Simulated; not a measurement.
# Li6MgBr8 (Fm-3m): V_Mg, q = 0, part 2 of 2

Aim: the structure, spin and electronic states of V_Mg in Li6MgBr8 (Fm-3m) with charge 0. The model is a cell of 60 host atoms with 1 Mg taken out.

Plane-wave PAW DFT, PBEsol; relaxation and single points of a defect supercell.

So far: Set-up; Geometry, PBEsol.

## Step 3: Single point

Level of this step: plane-wave PAW DFT, PBEsol; single point of a neutral defect supercell on the structure relaxed with PBEsol.

The relaxed structure is kept and the sampling changed to a 2×2×2 shifted mesh. This run also reports how far each state near the gap is spread.

The sampling is now a 2×2×2 shifted mesh.

q0.point/input.yaml reads:

```yaml
crystal:
  checkpoint: "../q0.relax_smeared.run"
  host: checkpoint
basis:
  ecutwfc: 420
  xc_grid: 2
hamiltonian:
  xc: pbesol
kpoints:
  mp_grid: { grid: [2, 2, 2], shift: [0.5, 0.5, 0.5] }
scf:
  occupations: { method: fermi_dirac, width: 0.01 }
  max_iter: 60
output:
  forces: true
  eigenvalues: true
  charged_corrections:
    epsilon: 3.52
    static_epsilon: 11.03
    defect_position: [0.5, 0.0, 0.5]
  eigenstates: { localisation: true }
  populations: true
  band_densities: [{ bands: [v1, v1] }, { bands: [c1, c1] }]
  write_density: true
  write_potential: true
  volumetric_format: npy
  elf: true
checkpoint:
  read: "../q0.relax_smeared.run"
  write: "../q0.point.run"
  compress: false
  write_wavefunctions: false
  write_every: 100000
```

Launch:

```
$ dft run input.yaml --threads 4 --pin off --max-ram 7536MiB --backend cpu --events-out ev --progress --plain --runs-dir out
```

Numbers of over 12 decimals in the logs are rounded to 6 here.

Output:

```text
[...]
crystal.checkpoint: the structure is that of <dir>, a `relax` run, at its step 4: its result, under pbesol at a charge of 0 e; 59 atoms read, 0 with a starting moment; crystal.structure_sha256 for this input is
[...]
Crystal: 59 atoms, lattice volume = 1276.281 Å³
Basis set: ecut = 420 eV, 24885 PW (Γ), exchange–correlation on 150×150×150 points (8 copies of the dense FFT grid, shifted against one another)
Bands: 222, of which v1, the nominal top of the filled ones, is band 163 counted from 1 (162 counted from 0)
Symmetry: 1 space group operations
[...]
k-points: 4 of 8 (time reversal used)
[...]
Stability of the state it starts from, as read at its close in the unpolarized treatment: not read negative (Ritz values of 1 − χ₀K, real part plus size of imaginary part, from 1.2 to 1.3, by its mixing steps under no symmetry)
[...]
iter 1 solved again at ethr=5.74e-6 eV; its pass at ethr=3.10e-3 eV (dr2=1.87e-2 eV) is discarded
[...]
SCF iter  11: F=-98261.369984 eV  HF=-98261.369984 eV  |F-HF|=1.32e-8  |Δ(HF+E_count)|=   2.78e-9  Δρ=6.29e-7  dr2=1.54e-8  ethr=3.07e-11  ⟨swp⟩=6.0  Hψ=4356  notcnv=0
SCF 1 converged in 11 iterations: F = -98261.369984 eV  dr2 = 1.54e-8
[...]
SCF converged after 11 iterations
Free energy (F): -98261.369984 eV
[...]
Internal energy: -98261.335085 eV  (E = F + TS)
E sigma→0 (E₀):  -98261.352535 eV
Entropy (-TS):   -0.034900 eV (-0.592 meV/atom)
Fermi energy:    2.282966 eV
[...]
--- Forces (eV/Å), atoms counted from 1 ---
  atom   1  Li     0.00248389    -0.00933926     0.00411260
  atom   2  Li     0.00009666     0.00048918     0.00143525
  [... 10 atoms left out ...]
  atom  13  Li    -0.00185684    -0.00186304    -0.00070991
  [... 1 atom left out ...]
  atom  15  Li     0.00167183     0.00164442    -0.00170784
  [... 5 atoms left out ...]
  atom  21  Li     0.00037404     0.00033775    -0.00582666
  [... 2 atoms left out ...]
  atom  24  Li     0.00085917    -0.00382472     0.00088462
  [... 13 atoms left out ...]
  atom  38  Br    -0.01622365     0.00192724    -0.01073444
  [... 1 atom left out ...]
  atom  40  Br    -0.00163420     0.01233342     0.02141533
  [... 5 atoms left out ...]
  atom  46  Br     0.00104500    -0.01491642    -0.01703468
  [... 3 atoms left out ...]
  atom  50  Br     0.01668760     0.01343030    -0.00153795
  [... 3 atoms left out ...]
  atom  54  Br    -0.02068087    -0.01167371    -0.00295785
  [... 4 atoms left out ...]
  atom  59  Br     0.01247707    -0.00170534     0.01594324
  max |Σ_I F_I| component: 2.95e-6 eV/Å
--- Band table (eV) ---
[...]
[... further k-points left out ...]
--- Löwdin populations: 59 sites ---
  site symbol       q [e]
     0     Li      2.3932
     1     Li      2.3977
  [... 10 atoms left out ...]
    12     Li      2.3913
  [... 1 atom left out ...]
    14     Li      2.3915
  [... 5 atoms left out ...]
    20     Li      2.3917
  [... 2 atoms left out ...]
    23     Li      2.3916
  [... 13 atoms left out ...]
    37     Br      7.4331
  [... 1 atom left out ...]
    39     Br      7.4332
  [... 5 atoms left out ...]
    45     Br      7.4344
  [... 3 atoms left out ...]
    49     Br      7.4350
  [... 3 atoms left out ...]
    53     Br      7.4361
  [... 4 atoms left out ...]
    58     Br      7.4330
  spilling = 0.006969 (of n_electrons = 326.000000)
--- Band densities, each state counted as filled ---
  window                                       electrons  max residual (eV)  cut levels
  bands: [v1, v1]                               2.000000             5.2e-9           4
  bands: [c1, c1]                               2.000000             5.2e-9           4
```

The job ended after 57 s (4 threads of Intel Xeon 6975P-C (Granite Rapids), shared host; peak memory 4.8 GiB).

Under PBEsol at a 2×2×2 shifted mesh the largest force component on this structure is 0.02 eV/Å.

From eigenstates.tsv, first k-point; energies on the run's zero. The participation number counts the atoms that a state is spread over, of 59; bands count from 0.

```
spin  band  energy (eV)  occupation  participation  largest share on  share
both   158        2.050        2.00           17.5              Br54   0.09
both   159        2.050        2.00           33.9              Br38   0.04
both   160        2.252        1.92           13.9              Br38   0.14
both   161        2.255        1.89           13.4              Br54   0.15
both   162        2.283        1.02           10.8              Br50   0.19
both   163        2.283        0.98           10.7              Br38   0.17
both   164        7.578        0.00           32.5              Mg26   0.07
both   165        7.989        0.00           56.3               Li9   0.02
both   166        8.090        0.00           42.9              Mg26   0.06
both   167        8.376        0.00           11.0              Mg27   0.22
both   168        8.376        0.00           11.0              Mg25   0.24
```

Valence electrons by atom (Löwdin), nearest atoms first, with the excess over far atoms of the same element, which can also hold differences between inequivalent host sites (the log counts sites from 0):

```
atom  distance from the centre (Å)  electrons  excess
Br59                          2.71      7.433  -0.105
Br40                          2.71      7.433  -0.104
Br38                          2.71      7.433  -0.105
Br46                          2.72      7.434  -0.103
Br50                          2.72      7.435  -0.103
Br54                          2.73      7.436  -0.102
Li13                          3.70      2.391  -0.006
Li15                          3.71      2.391  -0.006
```

ELF in the ac plane at fractional y = 0.000, through the centre, with atoms of Li and Mg and Br within 0.45 Å of it. It is the smooth field of the valence electrons, not physical close to the nuclei.

Ten even steps from '_' (0.04 × 1e-1) to '@' (9.82 × 1e-1), each cell a mean:
```
----__==%%%%==..--%%%%++..__________--##%%**::::##%%##....--
..____::++%%%%%%%%%%##--______..____..==##%%%%%%%%##==..__..
++==::....==##%%##**--__..--++++==::__..==##%%##**--....--++
%%%%##--....::::::..__..++##%%%%%%##--..__..::::..__..++##%%
==##%%##--____::::__..++%%%%**++##%%##--__..::..__..++##%%**
__--%%%%++__--@@@@--..**%%##..__--%%%%==__**@@%%__..##%%##__
::**%%%%==__--@@@@--__**%%%%--..++%%%%==__++@@%%__..**%%%%--
%%%%%%++::____....____--##%%%%%%%%%%++::____..______--**%%%%
##**==..__::======--..__::++####**==..__::==++++--..__::++**
::..____--**%%%%%%##++..__..::--::____--**%%%%%%##++..____::
______::**%%%%**##%%%%++..__________::**%%##++**%%%%++..____
____..==##%%--__..**%%**::__________==##%%==____##%%**--____
______==##%%++..::##%%**::__________==##%%++..::##%%**::____
______..++%%%%%%%%%%##--____________..++%%%%%%%%%%##--______
==--..__..++##%%##**--__..--==++==::__..==######**--____::==
%%##**--__..::::::..__..++##%%%%%%**--____....::..__..==##%%
**%%%%##--____====____++%%%%****%%%%##::__::++--__..++%%%%##
__==%%%%++__++@@@@--..##%%##..__--%%%%==..##@@@@__::##%%##..
..==%%##==__::##**....**%%##::..++%%%%==__==##++__::**%%##::
##%%%%++::____________==##%%%%%%%%%%**::__________..--##%%%%
%%##++::__::==++++--..__--**######++..__::==++++--....--**%%
::::....--**%%%%%%##==..__..----::____::**%%%%%%##++::....::
--..__--##%%##++##%%##==____________::**%%%%****%%%%**..__::
::--..==%%%%::__..##%%**..__________--##%%++____**%%##..::--
```
Columns run along a (10.8 Å), rows up along c (10.8 Å). Atoms in or near the plane, at fractional coordinates: Li at (0.26, 0.26), Li at (0.74, 0.74), Li at (0.26, 0.74), Li at (0.74, 0.26), Mg at (0.00, 0.00), Br at (0.25, 0.50), Br at (0.76, 0.00), Br at (0.25, 0.00), Br at (0.75, 0.50), Br at (0.00, 0.75), Br at (0.50, 0.25), Br at (0.00, 0.25), Br at (0.50, 0.75).

Valence density in the ac plane at fractional y = 0.000, through the centre, with atoms of Li and Mg and Br within 0.45 Å of it. It is the smooth field of the valence electrons, not physical close to the nuclei.

Ten steps, logarithmic in the rise over the least value, from '_' (0 e/Å³) to '@' (23 e/Å³), each cell a mean:
```
%%**....::----::----::________________..----------::....--##
::..____..::------::..__________________::------::....____::
....______..........______________________........______....
--::..__________________....::::::..__________________..::::
----::..______..::______::--------::..____..::..____..::----
..----::____::****--__..::--::..----::..__==##++..__..::--::
------..____::****--__..::----------..____==**++____..::----
--::::..______....______..::------::..______..________..::--
....__________....________........__________....__________..
__________..::::::....__________________..::::::....________
________..::--------::________________..::--------::________
________..----::::--::..______________..----::::--::..______
________..----::----::..______________..----------::..______
________..::------::..________________..::------::..________
____________........______________________........__________
::....__________________....::::::..____________________..::
----::..____..----..__..::--------::..____::==::______..----
::----::____--####--__..::--::::----::__..++##++____..::----
::----..____::++++..__..::----::----..____--++--____..::----
----::..________________..::------::..________________..::--
::....________..__________........__________....________..::
....______..::::::..____________________..::::::::..______..
**--......::--------..________________..::--------::..__..==
@@##::..::----..----::..______________..----::::----....==%%
```
Columns run along a (10.8 Å), rows up along c (10.8 Å). Atoms in or near the plane, at fractional coordinates: Li at (0.26, 0.26), Li at (0.74, 0.74), Li at (0.26, 0.74), Li at (0.74, 0.26), Mg at (0.00, 0.00), Br at (0.25, 0.50), Br at (0.76, 0.00), Br at (0.25, 0.00), Br at (0.75, 0.50), Br at (0.00, 0.75), Br at (0.50, 0.25), Br at (0.00, 0.25), Br at (0.50, 0.75).

Electrostatic potential energy in the ac plane at fractional y = 0.000, through the centre, with atoms of Li and Mg and Br within 0.45 Å of it. With pseudopotentials it is smooth inside the atoms' cores, unlike the true potential.

Ten even steps from '0' (-72 eV) to '9' (9 eV), each cell a mean:
```
147996101589999999997300389862
788998656899999999999755899987
999999999999999999999999999999
889999999999998889999999999998
147999888899963248999878999962
016999755799830005998656899830
027999755799841016998656899851
679999988899986579999888999987
999999999999999999999999999999
999999988999999999999988999999
999998523699999999998422699999
999996100389999999996100389999
999997200489999999997200489999
999999755899999999999756899999
999999999999999999999999999999
899999999999998899999999999999
358999877899963258999767999974
016999755799830016998645899830
016999766899840027998767899840
468999988999986579999989999985
899999999999999999999999999999
889999888999999999999988999998
468998423799999999998522689975
037885000489999999997100279861
```
Columns run along a (10.8 Å; values clipped at the 3rd and 97th percentile), rows up along c (10.8 Å). Atoms in or near the plane, at fractional coordinates: Li at (0.26, 0.26), Li at (0.74, 0.74), Li at (0.26, 0.74), Li at (0.74, 0.26), Mg at (0.00, 0.00), Br at (0.25, 0.50), Br at (0.76, 0.00), Br at (0.25, 0.00), Br at (0.75, 0.50), Br at (0.00, 0.75), Br at (0.50, 0.25), Br at (0.00, 0.25), Br at (0.50, 0.75).

## Step 4: Results

| Property | Result |
| --- | --- |
| charge | 0 |
| total moment | none, the run has no spin polarisation |
| energy over the lowest state of this charge, uncorrected | 0.09 eV |
| energy gained in the first finished relaxation of this state as set up | 0.28 eV, from the randomly displaced start |
| largest displacement from the ideal sites | 0.13 Å |
| atoms nearest to the centre | Br 2.71, Br 2.71, Br 2.71, Br 2.72, Br 2.72, Br 2.73 Å |
| states at the filling edge | filled in part |

**Reading.** At charge 0 the cell relaxes by 0.28 eV from its start (a figure that depends in part on that start) in its first finished relaxation; after the last one (PBEsol) atoms stand up to 0.13 Å from the ideal sites. place-levels (PBEsol) holds charge 0 at 2 μB (lowest) and 0 μB (0.09 eV over the lowest), and puts (+1/0) at 0.01 eV and (0/−1) at 0.38 eV above the valence top, with a gap of 4.68 eV. Another run of this charge, with another spin or start, lies 0.09 eV lower under PBEsol at a 2×2×2 shifted mesh, a margin that sampling or further relaxation can turn. The energy fell by 0.280 eV from the randomly displaced start; against the sites as typed, Li13 ends farthest off, by 0.13 Å, once the mean shift is taken out. Under PBEsol at a 2×2×2 shifted mesh, some levels at the filling edge are filled in part, under a smearing of 0.01 eV. Fixed occupations did not converge here, and a width of 0.01 eV did. Limits: PBEsol makes the gap too small and tends to spread out bound carriers.

[Logs are printed without paths, hosts, clocks, repeated set-up lines and the standing remarks that a program may print on its own settings, such as how far it seeks lower states.]

[Hosts, paths, dates, database ids (printed as entryN), source tags and the programs' standing remarks are cut or masked in the printed files.]

[A defect's name tells the site on which it was built; relaxed atoms can leave that site.]

[For some hosts the program warned that the k-mesh of the response run may be too coarse for force constants and the static dielectric constant; such warnings are not shown here.]
